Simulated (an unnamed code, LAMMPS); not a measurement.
**What do other settings change for liquid HfO2 at 3173 K (129 atoms)?**

Density of this cell: 8.15 g/cm³. The cell holds 129 atoms: 43 Hf and 86 O. Cell: a = 12.261 Å, b = 12.261 Å, c = 12.261 Å, α = 90.0°, β = 90.0°, γ = 90.0°. 129 atoms (43 Zr, 86 O) placed at random at 4.77 g/cm³, melted at 4500 K for 20 ps at fixed volume with the Morse and Coulomb pair potential with partial charges (Pedone, Malavasi, Menziani, Cormack and Segre, J. Phys. Chem. B 110, 11780 (2006)). Snapshot at the end of a hold of 20 ps at 3173 K and fixed volume. Then Zr was replaced by Hf (the potential has no terms for the new elements, so the cell is a start for a DFT relaxation).

Geometry: as built.

Reference run: Kohn-Sham DFT, PBE, PAW (set soft_2), plane waves (unnamed code), cutoff 420 eV, Γ point, gaussian smearing of 0.05 eV.

```
r.m.s. force component                           : 1.702 eV/Å
pressure                                         : -8.881 GPa
gap (highest filled to lowest empty level) : 0.4669 eV
SCF cycles                                       : 13
time                                             : 84 s on 8 threads of Arm Neoverse V1, shared host
```

Variants, in no order:
A. k-mesh 2×2×2
B. support functions low
C. dispersion D4
D. JTH PAW set (1380 eV)
E. functional r2SCAN (500 eV)

Q: Order the variants from the smallest to the largest r.m.s. change of the forces.

B, A, C, D, E.

| variant | Δ force, r.m.s. (meV/Å) | share of r.m.s. force (%) |
| --- | --- | --- |
| B. support functions low | 2.23 | 0.131 |
| A. k-mesh 2×2×2 | 6.86 | 0.403 |
| C. dispersion D4 | 13.4 | 0.788 |
| D. JTH PAW set (1380 eV) | 44.8 | 2.63 |
| E. functional r2SCAN (500 eV) | 114 | 6.68 |

[Logs are printed without paths, hosts, clocks, repeated set-up lines and the standing remarks that a program may print on its own settings, such as how far it seeks lower states.]

[Hosts, paths, dates, database ids (printed as entryN), source tags and the programs' standing remarks are cut or masked in the printed files.]
